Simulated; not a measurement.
# The substitutional impurity Al_Ca in CaO (Fm-3m) at charge 0

How does the lattice of CaO (Fm-3m) respond to Al_Ca at charge 0, and which states lie at the filling edge? The model is a cell of 54 host atoms with 1 Ca taken out and 1 Al put in.

Calculated with an electronic-structure code; plane-wave PAW DFT, r2SCAN; relaxation and single points of a defect supercell.

### Step 1. The starting structure

The cell holds 54 atoms: 26 Ca, 27 O and 1 Al. Cell: a = 10.173 Å, b = 10.173 Å, c = 10.173 Å, α = 60.0°, β = 60.0°, γ = 60.0°. It derives from CaO (space group Fm-3m). Nearest the centre at fractional (0.667, 0.667, 0.333): Al51 at 0.00 Å, O28 at 2.40 Å, O44 at 2.40 Å, O32 at 2.40 Å, O34 at 2.40 Å, O46 at 2.40 Å, O50 at 2.40 Å, Ca21 at 3.39 Å.

Coordinates:

```xyz
54
Lattice="0.0000 7.1931 7.1931 7.1931 0.0000 7.1931 7.1931 7.1931 0.0000" Properties=species:S:1:pos:R:3 pbc="T T T"
Ca    0.0000    0.0000    0.0000
O     2.3977    2.3977    2.3977
Ca    2.3977    2.3977    0.0000
O     4.7954    4.7954    2.3977
Ca    4.7954    4.7954    0.0000
O     7.1931    7.1931    2.3977
Ca    2.3977    0.0000    2.3977
O     4.7954    2.3977    4.7954
Ca    4.7954    2.3977    2.3977
O     7.1931    4.7954    4.7954
Ca    7.1931    4.7954    2.3977
O     9.5908    7.1931    4.7954
Ca    4.7954    0.0000    4.7954
O     7.1931    2.3977    7.1931
Ca    7.1931    2.3977    4.7954
O     9.5908    4.7954    7.1931
Ca    9.5908    4.7954    4.7954
O    11.9885    7.1931    7.1931
Ca    0.0000    2.3977    2.3977
O     2.3977    4.7954    4.7954
Ca    2.3977    4.7954    2.3977
O     4.7954    7.1931    4.7954
Ca    4.7954    7.1931    2.3977
O     7.1931    9.5908    4.7954
Ca    2.3977    2.3977    4.7954
O     4.7954    4.7954    7.1931
Ca    4.7954    4.7954    4.7954
O     7.1931    7.1931    7.1931
Ca    7.1931    7.1931    4.7954
O     9.5908    9.5908    7.1931
Ca    4.7954    2.3977    7.1931
O     7.1931    4.7954    9.5908
Ca    7.1931    4.7954    7.1931
O     9.5908    7.1931    9.5908
Ca    9.5908    7.1931    7.1931
O    11.9885    9.5908    9.5908
Ca    0.0000    4.7954    4.7954
O     2.3977    7.1931    7.1931
Ca    2.3977    7.1931    4.7954
O     4.7954    9.5908    7.1931
Ca    4.7954    9.5908    4.7954
O     7.1931   11.9885    7.1931
Ca    2.3977    4.7954    7.1931
O     4.7954    7.1931    9.5908
Ca    4.7954    7.1931    7.1931
O     7.1931    9.5908    9.5908
Ca    7.1931    9.5908    7.1931
O     9.5908   11.9885    9.5908
Ca    4.7954    4.7954    9.5908
O     7.1931    7.1931   11.9885
Al    7.1931    7.1931    9.5908
O     9.5908    9.5908   11.9885
Ca    9.5908    9.5908    9.5908
O    11.9885   11.9885   11.9885
```

Known beforehand: the electronic dielectric constant, 3.85, and the static one, 16.67, computed on the host (DFPT, PBEsol, on the r2SCAN cell), and a cell off the functional's own equilibrium shifts the ionic part.

The cell's shortest repeat is 10.2 Å.

The run is spin-polarised, with the moment locked to 1 μB.

### Step 2. Relaxation, r2SCAN

Random displacements of about 0.05 Å break the site symmetry at the start, so that the relaxation can reach a distorted minimum if there is one. Forces are taken at one point at (¼, ¼, ¼). The electron count is odd, so at least one spin is unpaired; this run locks the moment at 1 μB.

Contents of q0_M1.relax/input.yaml:

```yaml
crystal:
  lattice:
    - [0.0, 2.39769239, 2.39769239]
    - [2.39769239, 0.0, 2.39769239]
    - [2.39769239, 2.39769239, 0.0]
  atoms:
    - { symbol: Ca, position: [0.0, 0.0, 0.0] }
    - { symbol: O, position: [0.5, 0.5, 0.5] }
  supercell: [3, 3, 3]
  defects: [{ substitution: { at: 50, symbol: Al } }]
basis:
  ecutwfc: 500
  xc_grid: 2
hamiltonian:
  xc: r2scan
  pseudopotentials: { kind: paw, paw: { folder: soft_1 } }
kpoints:
  mp_grid: { grid: [1, 1, 1], shift: [0.25, 0.25, 0.25] }
magnetization:
  spin_polarized: true
  initial_magnetization: 1
  spin_locking: { lock_magnetization: hard }
scf:
  occupations: { method: fixed }
  max_iter: 80
output:
  forces: true
  charged_corrections: { epsilon: 3.85, static_epsilon: 16.67 }
relax:
  f_tol: 0.02
  max_steps: 80
  random_displacement: { amplitude: 0.05, seed: 613 }
checkpoint:
  write: "../q0_M1.relax.run"
  compress: false
  write_wavefunctions: true
  write_every: 100000
```

Started as:

```
dft run input.yaml --threads 4 --pin off --max-ram 7536MiB --backend cpu --events-out ev --progress --plain --runs-dir out
```

Numbers of over 12 decimals in the logs are rounded to 6 here.

The log of the run:

```text
[... repeated set-up lines and file paths are left out, and long positions are rounded to six places ...]
Warning: This run holds its total moment fixed (magnetization.spin_locking.lock_magnetization: hard) and mixes its density by anderson or broyden (scf.mixing.algorithm, typed or taken by auto). [...]
Engine: dft, aarch64-unknown-linux-gnu
Pseudopotentials: kind: paw
Pseudopotential: Ca, paw, valence charge 10, recommended cutoff 500 eV (meta_gga), soft_1/Ca.paw
Pseudopotential: O, paw, valence charge 6, recommended cutoff 500 eV (meta_gga), soft_1/O.paw
Pseudopotential: Al, paw, valence charge 3, recommended cutoff 500 eV (meta_gga), soft_1/Al.paw
Functional definition: r2SCAN
  parameter k0 = 0.174
  parameter k1 = 0.065
  parameter a1 = 4.9479
  exchange = r2scan_x(k0 = k0, k1 = k1, a1 = a1)
  correlation = r2scan_c
Crystal: 54 atoms, lattice volume = 744.345 Å³
Basis set: ecut = 500 eV, 18883 PW (Γ), exchange–correlation on 150×150×150 points (8 copies of the dense FFT grid, shifted against one another)
Bands: 267, of which v1, the nominal top of the filled ones, is band 213 counted from 1 (212 counted from 0)
Symmetry: 1 space group operations
k-points: 1
Non-local potential: Ca, projectors of the file, l = 0: 3, l = 1: 2, l = 2: 2
Non-local potential: O, projectors of the file, l = 0: 2, l = 1: 2, l = 2: 1
Non-local potential: Al, projectors of the file, l = 0: 2, l = 1: 2, l = 2: 1
PAW form: soft (Blöchl's): semilocal exchange-correlation on the pseudo side does not see the compensation charge
PAW frozen core: Ca, regenerated for the run's functional (the file was generated under x = pbe(κ = 0.804, μ = 0.219515), c = pbe(β = 0.066725))
PAW frozen core: O, regenerated for the run's functional (the file was generated under x = pbe(κ = 0.804, μ = 0.219515), c = pbe(β = 0.066725))
PAW frozen core: Al, regenerated for the run's functional (the file was generated under x = pbe(κ = 0.804, μ = 0.219515), c = pbe(β = 0.066725))
PAW one-centre angular grid: Ca, 302 points (default); XC on 160 Gauss nodes
PAW one-centre angular grid: O, 302 points (default); XC on 160 Gauss nodes
PAW one-centre angular grid: Al, 302 points (default); XC on 160 Gauss nodes
Initial density: superposition of atomic densities (chi_scale 0.1, normalization cell, long waves kept (reshape's long-wave potential 0.18 eV rms))
Starting moments: Σ|m| = 1 μB on 54 of 54 sites
Initial wavefunctions: pseudopotential atomic-orbital guess
Functional: x = r2scan, c = r2scan; τ floored in thin density (d = 2e-4 eV/Å³)
SCF iter   1: F=—  HF=-63361.806396 eV  |F-HF|=—  |Δ(HF+E_count)|=         —  Δρ=4.47e-2 (↑4.47e-2 ↓4.40e-2)  dr2=6.52e1  dr2_τ=3.25e-1  dr2_m=1.01e-2  M=1.000 μB ∫|m|=1.009 μB  β_m=1.20  ethr=3.10e-3  ⟨swp⟩=14.0  Hψ=3440  notcnv=0  defer=102
preconditioner: auto → Resta (q_TF=auto, 2.485 Å⁻¹)  ε∞=3.1  [insulator: Δε(μ)=0.026 eV  Ē_g=18.114 eV  n_scr=180 (ndim 8)  ℏωp=26.3 eV  f_vac=0.000  ε∞_Penn≈3.1]
spin=Collinear: Resta preconditioning applied to the charge; magnetization (m = ρ↑ − ρ↓) channel mixes plain (no charge-response kernel on spin).
SCF iter   2: F=—  HF=-63353.463918 eV  |F-HF|=—  |Δ(HF+E_count)|=    8.34e0  Δρ=1.97e-2 (↑1.97e-2 ↓1.97e-2)  dr2=1.71e1  dr2_τ=2.09e-1  dr2_m=4.00e-4  M=1.000 μB ∫|m|=1.053 μB  β_m=1.20  ethr=3.10e-3  ⟨swp⟩=3.0  Hψ=1006  notcnv=0  defer=103  κ⁻¹=1.0e0(r=1)
SCF iter   3: F=—  HF=-63352.190925 eV  |F-HF|=—  |Δ(HF+E_count)|=    1.27e0  Δρ=1.20e-2 (↑1.20e-2 ↓1.19e-2)  dr2=4.47e0  dr2_τ=4.95e-2  dr2_m=8.03e-2  M=1.000 μB ∫|m|=1.098 μB  β_m=1.20  ethr=3.10e-3  ⟨swp⟩=3.5  Hψ=691  notcnv=0  defer=100  κ⁻¹=1.1e-1(r=2)
SCF iter   4: F=—  HF=-63353.182720 eV  |F-HF|=—  |Δ(HF+E_count)|=   9.92e-1  Δρ=7.62e-3 (↑7.62e-3 ↓7.26e-3)  dr2=1.58e0  dr2_τ=1.86e-2  dr2_m=3.14e-2  M=1.000 μB ∫|m|=1.228 μB  β_m=1.20  ethr=1.05e-3  ⟨swp⟩=3.0  Hψ=772  notcnv=0  defer=101  κ⁻¹=2.4e-2(r=3)
SCF iter   5: F=—  HF=-63353.675322 eV  |F-HF|=—  |Δ(HF+E_count)|=   4.93e-1  Δρ=3.69e-3 (↑3.59e-3 ↓3.69e-3)  dr2=2.69e-1  dr2_τ=5.05e-3  dr2_m=4.60e-3  M=1.000 μB ∫|m|=1.160 μB  β_m=1.20  ethr=3.71e-4  ⟨swp⟩=3.5  Hψ=1044  notcnv=0  defer=102  κ⁻¹=6.6e-3(r=4)
SCF iter   6: F=—  HF=-63353.785662 eV  |F-HF|=—  |Δ(HF+E_count)|=   1.10e-1  Δρ=1.93e-3 (↑1.88e-3 ↓1.93e-3)  dr2=7.03e-2  dr2_τ=1.61e-3  dr2_m=2.78e-4  M=1.000 μB ∫|m|=1.112 μB  β_m=1.20  ethr=6.33e-5  ⟨swp⟩=3.0  Hψ=675  notcnv=0  defer=102  κ⁻¹=1.3e-3(r=5)
SCF iter   7: F=—  HF=-63353.801333 eV  |F-HF|=—  |Δ(HF+E_count)|=   1.57e-2  Δρ=8.18e-4 (↑8.18e-4 ↓7.10e-4)  dr2=1.20e-2  dr2_τ=2.62e-4  dr2_m=4.44e-4  M=1.000 μB ∫|m|=1.103 μB  β_m=1.20  ethr=1.65e-5  ⟨swp⟩=3.0  Hψ=609  notcnv=0  defer=104  κ⁻¹=1.9e-4(r=6)
SCF iter   8: F=—  HF=-63353.805688 eV  |F-HF|=—  |Δ(HF+E_count)|=   4.35e-3  Δρ=2.65e-4 (↑2.62e-4 ↓2.65e-4)  dr2=1.36e-3  dr2_τ=4.46e-5  dr2_m=1.23e-5  M=1.000 μB ∫|m|=1.111 μB  β_m=1.20  ethr=2.82e-6  ⟨swp⟩=2.5  Hψ=659  notcnv=0  defer=105  κ⁻¹=5.8e-5(r=7)
SCF iter   9: F=—  HF=-63353.808256 eV  |F-HF|=—  |Δ(HF+E_count)|=   2.57e-3  Δρ=1.42e-4 (↑1.42e-4 ↓1.42e-4)  dr2=2.83e-4  dr2_τ=1.36e-5  dr2_m=2.16e-6  M=1.000 μB ∫|m|=1.112 μB  β_m=1.20  ethr=3.19e-7  ⟨swp⟩=3.0  Hψ=1045  notcnv=0  defer=105  κ⁻¹=3.0e-6(r=8)
SCF iter  10: F=—  HF=-63353.808530 eV  |F-HF|=—  |Δ(HF+E_count)|=   2.73e-4  Δρ=7.44e-5 (↑7.31e-5 ↓7.44e-5)  dr2=6.38e-5  dr2_τ=3.60e-6  dr2_m=4.92e-7  M=1.000 μB ∫|m|=1.111 μB  β_m=1.20  ethr=6.66e-8  ⟨swp⟩=2.5  Hψ=812  notcnv=0  defer=105  κ⁻¹=4.7e-6(r=8)
SCF iter  11: F=—  HF=-63353.808604 eV  |F-HF|=—  |Δ(HF+E_count)|=   7.39e-5  Δρ=1.73e-5 (↑1.73e-5 ↓1.43e-5)  dr2=4.28e-6  dr2_τ=1.02e-7  dr2_m=2.34e-7  M=1.000 μB ∫|m|=1.110 μB  β_m=1.20  ethr=2.35e-9  ⟨swp⟩=3.0  Hψ=1568  notcnv=0  κ⁻¹=2.6e-6(r=8)
SCF iter  12: F=-63353.808605 eV  HF=-63353.808605 eV  |F-HF|=4.24e-7  |Δ(HF+E_count)|=   1.20e-6  Δρ=8.18e-6 (↑8.10e-6 ↓8.18e-6)  dr2=1.19e-6  dr2_τ=2.11e-8  dr2_m=9.42e-9  M=1.000 μB ∫|m|=1.111 μB  ethr=1.01e-9  ⟨swp⟩=3.0  Hψ=1079  notcnv=0
SCF 1 converged in 12 iterations: F = -63353.808605 eV  dr2 = 1.19e-6
  greatest PAW one-centre occupation: 0.995 electrons in one spin orbital (limit 2), on the Ca atom at site 18 (counted from 0), in its partial waves of l = 0
relax step   1: F+E_penalty+E_count = -63353.80860537 eV  Δ(F+E_penalty+E_count) = +0.000e0 eV  max|allowed force component| = 7.636e-1 eV/Å  Δτ_max = 0.0000 Å  (12 SCF iters, dr2 threshold 1.00e-5 eV, accepted)
[... the SCF cycles and remarks between the steps are left out from here to the last step ...]
relax step   2: F+E_penalty+E_count = -63353.57280812 eV  Δ(F+E_penalty+E_count) = +2.358e-1 eV  max|allowed force component| = 1.045e0 eV/Å  Δτ_max = 0.1458 Å  (9 SCF iters, dr2 threshold 3.64e-5 eV, rejected (line search))
relax step   3: F+E_penalty+E_count = -63354.36010851 eV  Δ(F+E_penalty+E_count) = -5.515e-1 eV  max|allowed force component| = 4.374e-1 eV/Å  Δτ_max = 0.0714 Å  (12 SCF iters, accepted)
relax step   4: F+E_penalty+E_count = -63354.49551276 eV  Δ(F+E_penalty+E_count) = -1.354e-1 eV  max|allowed force component| = 6.130e-1 eV/Å  Δτ_max = 0.0886 Å  (8 SCF iters, dr2 threshold 1.20e-5 eV, accepted)
relax step   5: F+E_penalty+E_count = -63354.75381965 eV  Δ(F+E_penalty+E_count) = -2.583e-1 eV  max|allowed force component| = 8.748e-1 eV/Å  Δτ_max = 0.1468 Å  (7 SCF iters, dr2 threshold 1.00e-4 eV, accepted)
relax step   6: F+E_penalty+E_count = -63355.20772126 eV  Δ(F+E_penalty+E_count) = -4.539e-1 eV  max|allowed force component| = 8.469e-1 eV/Å  Δτ_max = 0.2000 Å  (8 SCF iters, dr2 threshold 1.00e-4 eV, accepted)
relax step   7: F+E_penalty+E_count = -63355.27450614 eV  Δ(F+E_penalty+E_count) = -6.678e-2 eV  max|allowed force component| = 8.023e-1 eV/Å  Δτ_max = 0.1993 Å  (6 SCF iters, dr2 threshold 1.00e-4 eV, accepted)
relax step   8: F+E_penalty+E_count = -63355.36374932 eV  Δ(F+E_penalty+E_count) = -8.924e-2 eV  max|allowed force component| = 8.051e-2 eV/Å  Δτ_max = 0.0745 Å  (6 SCF iters, dr2 threshold 1.00e-4 eV, accepted)
relax step   9: F+E_penalty+E_count = -63355.36498328 eV  Δ(F+E_penalty+E_count) = -1.234e-3 eV  max|allowed force component| = 1.600e-2 eV/Å  Δτ_max = 0.0107 Å  (7 SCF iters, dr2 threshold 4.05e-7 eV, accepted)
iter 1 solved again at ethr=2.00e-11 eV; its pass at ethr=3.10e-3 eV (dr2=8.50e-8 eV) is discarded
SCF iter   1: F=—  HF=-63355.364983 eV  |F-HF|=—  |Δ(HF+E_count)|=         —  Δρ=2.25e-6 (↑2.24e-6 ↓2.25e-6)  dr2=8.50e-8  dr2_τ=2.44e-9  dr2_m=2.93e-10  M=1.000 μB ∫|m|=1.084 μB  β_m=1.20  ethr=2.00e-11  ⟨swp⟩=1.0  Hψ=1290  notcnv=0  defer=96
SCF iter   2: F=-63355.364983 eV  HF=-63355.364983 eV  |F-HF|=1.83e-8  |Δ(HF+E_count)|=   1.41e-8  Δρ=1.61e-6 (↑1.60e-6 ↓1.61e-6)  dr2=4.61e-8  dr2_τ=1.18e-9  dr2_m=1.25e-11  M=1.000 μB ∫|m|=1.084 μB  ethr=2.00e-11  ⟨swp⟩=2.5  Hψ=968  notcnv=0
SCF 10 converged in 2 iterations: F = -63355.364983 eV  dr2 = 4.61e-8
relax step  10: F+E_penalty+E_count = -63355.36498329 eV  Δ(F+E_penalty+E_count) = -1.163e-8 eV  max|allowed force component| = 1.599e-2 eV/Å  Δτ_max = 0.0000 Å  (2 SCF iters, accepted)
NSCF: frozen V_eff on 1 k-points
the band table was solved once a step of the walk had ended and its energy, with any forces and stress, was formed, with the checks that follow a solve (2446 applications of the Hamiltonian). They found nothing against the state; [...]
iter 1 solved again at ethr=1.08e-11 eV; its pass at ethr=3.10e-3 eV (dr2=4.61e-8 eV) is discarded
SCF iter   1: F=—  HF=-63355.364983 eV  |F-HF|=—  |Δ(HF+E_count)|=         —  Δρ=1.61e-6 (↑1.60e-6 ↓1.61e-6)  dr2=4.60e-8  dr2_τ=1.19e-9  dr2_m=1.25e-11  M=1.000 μB ∫|m|=1.084 μB  β_m=1.20  ethr=1.08e-11  ⟨swp⟩=1.0  Hψ=1490  notcnv=0
SCF iter   2: F=-63355.364983 eV  HF=-63355.364983 eV  |F-HF|=1.27e-8  |Δ(HF+E_count)|=   1.00e-8  Δρ=1.19e-6 (↑1.18e-6 ↓1.19e-6)  dr2=2.68e-8  dr2_τ=6.53e-10  dr2_m=1.82e-12  M=1.000 μB ∫|m|=1.084 μB  ethr=1.08e-11  ⟨swp⟩=2.5  Hψ=968  notcnv=0
SCF 11 converged in 2 iterations: F = -63355.364983 eV  dr2 = 2.68e-8
NSCF: frozen V_eff on 1 k-points
the band table was solved once a step of the walk had ended and its energy, with any forces and stress, was formed, with the checks that follow a solve (1722 applications of the Hamiltonian). They found nothing against the state; [...]
SCF converged after 2 iterations
Stability not checked: this state was not tested for a lower state beside it, because the mixer in use, unlike msr1, does not test its closes by its own steps (another_mixer; see scf.mixing.algorithm and scf.lower_state_search)
Magnetization: 1.0000 μB (213.0000 up, 212.0000 down)
Absolute magnetization: 1.0885 μB (∫|ρ↑−ρ↓|, with the PAW one-centre terms)
Spin contamination: 0.0046 ħ² per cell (⟨S²⟩ above its minimum at these occupations)
Per-site moments (μB) at R_I (Å): [(0.00212688, 0.966905), (0.000302101, 0.981602), (7.846669287627733e-5, 0.982991), [... 51 left out ...]
Free energy (F): -63355.364983 eV
Harris-Foulkes:  -63355.364983 eV  (|F-HF|=1.27e-8)
Internal energy: -63355.364983 eV  (E = F + TS)
E sigma→0 (E₀):  -63355.364983 eV
Fermi energy:    10.805887 (↑ 10.805887, ↓ 7.250175) eV
--- Per-component energies (eV) ---
  E_band       = -2982.996707
  E_kinetic    = 11292.561983
  E_local      = -23982.900197  (includes V_loc(G=0)·N_el)
  E_nonlocal   = 3735.240667
  E_hartree    = 8040.958274
  E_xc         = -5311.926302
  E_vxc        = -7547.210486  (∫ρ·V_xc dr)
  E_paw        = -27570.741656  (= ΣΔE_a)
  E_vpaw       = -3026.308559  (= ΣTr[D̂ρ^β])
  E_aug_tail   = 0.007226  (compensation charges beyond the density's cutoff)
  E_vtau       = 463.695627  (kinetic-family band-sum trace: ∫τ·v_τ [+ j·A + Jᵃ·Aᵃ] dr)
  E_ewald      = -29551.905155
  E_core_change = -6.659822  (= ΣΔE_core)
  E_smearing   = -0.000000  (= −TS)
  E_closure    = -0.000000  (closes the sum)
  Σ components = -63355.364983   (vs F -63355.364983, Δ=0.00e0)
--- Forces (eV/Å), atoms counted from 1 ---
  atom   1  Ca    -0.00122610    -0.00113817     0.00915351
  atom   2  O      0.00622628     0.00653553    -0.00068661
  [... 25 atoms left out ...]
  atom  28  O     -0.00069386     0.00100696    -0.00004397
  [... 3 atoms left out ...]
  atom  32  O     -0.00007529    -0.00539440     0.00175690
  atom  33  Ca     0.00064710     0.00857181     0.00449088
  atom  34  O      0.01480320     0.01382156     0.01192963
  atom  35  Ca    -0.00649473    -0.00436435    -0.00909924
  [... 8 atoms left out ...]
  atom  44  O     -0.00295687     0.00121073     0.00046241
  atom  45  Ca     0.00694924     0.00204304     0.00205992
  atom  46  O      0.00273415     0.01054404     0.01280462
  [... 3 atoms left out ...]
  atom  50  O      0.00763789     0.01067622     0.01631007
  atom  51  Al    -0.00619527    -0.01288986    -0.01249437
  [... 3 atoms left out ...]
  max |Σ_I F_I| component: 1.88e-2 eV/Å
--- Band table (eV) ---
  k-point 0 ↑: bands = ["-31.9466", "-31.9186", "-31.9151", "-31.7451", [... 259 left out ...] "15.6637", "15.6642", "15.7004", "15.7551"]
  k-point 0 ↓: bands = ["-31.9431", "-31.9152", "-31.9117", "-31.7451", [... 259 left out ...] "15.6711", "15.6717", "15.7022", "15.7674"]
--- Relaxed structure (10 steps of the walk, 9 accepted, 0 SCFs on fresh bases) ---
  F+E_penalty+E_count = -63355.36498329 eV   max|allowed force component| = 1.599e-2 eV/Å
  atoms:
    - { symbol: Ca, position: [-0.000262, -0.000429, -0.002197] }
    - { symbol: O, position: [0.167239, 0.167066, 0.164839] }
    [... 25 atoms left out ...]
    - { symbol: O, position: [0.484036, 0.483939, 0.518901] }
    [... 3 atoms left out ...]
    - { symbol: O, position: [0.484165, 0.852979, 0.149837] }
    - { symbol: Ca, position: [0.344548, 0.667461, 0.333278] }
    - { symbol: O, position: [0.527021, 0.815738, 0.481523] }
    - { symbol: Ca, position: [0.336830, 0.660238, 0.664626] }
    [... 8 atoms left out ...]
    - { symbol: O, position: [0.853277, 0.483932, 0.149713] }
    - { symbol: Ca, position: [0.667626, 0.344459, 0.333237] }
    - { symbol: O, position: [0.815959, 0.526847, 0.481749] }
    [... 3 atoms left out ...]
    - { symbol: O, position: [0.815945, 0.815760, 0.192718] }
    - { symbol: Al, position: [0.687842, 0.687495, 0.353431] }
    [... 3 atoms left out ...]
```

It took 5.7 min on 4 threads of Arm Neoverse V1, shared host; peak memory 3.2 GiB.

Step by step:

```csv
step,energy less that of the first step (eV),largest force component (eV/Å)
1,0.0000,0.7636
2,0.2358,1.0455
3,-0.5515,0.4374
4,-0.6869,0.6130
5,-0.9452,0.8748
6,-1.3991,0.8469
7,-1.4659,0.8023
8,-1.5551,0.0805
9,-1.5564,0.0160
10,-1.5564,0.0160
```

Relaxation step 2 was tried and not accepted.

The atoms that moved most (Å, from the sites as typed, ahead of the random displacement, the mean shift of all atoms taken out):

```csv
atom,dx,dy,dz,length
Al51,0.299,0.300,0.299,0.518
O34,-0.255,0.065,0.065,0.271
O50,0.065,0.065,-0.254,0.271
O46,0.066,-0.253,0.065,0.270
O28,0.025,0.024,-0.233,0.236
O44,-0.233,0.025,0.025,0.236
O32,0.025,-0.232,0.024,0.234
Ca45,0.084,0.009,0.084,0.119
```

The largest force component ends at 0.0160 eV/Å, within the tolerance of 0.02 eV/Å. The energy fell by 1.56 eV, counted from the randomly displaced start.

Neighbours of Al51 at the end:

```csv
atom,distance (Å)
O34,1.874
O50,1.874
O46,1.874
O32,2.955
O44,2.955
O28,2.956
Ca53,3.070
Ca15,3.071
Ca39,3.071
```

(Continued in part 2 of 2.)

[Logs are printed without paths, hosts, clocks, repeated set-up lines and the standing remarks that a program may print on its own settings, such as how far it seeks lower states.]

[Hosts, paths, dates, database ids (printed as entryN), source tags and the programs' standing remarks are cut or masked in the printed files.]

[A defect's name tells the site on which it was built; relaxed atoms can leave that site.]

[For some hosts the program warned that the k-mesh of the response run may be too coarse for force constants and the static dielectric constant; such warnings are not shown here.]
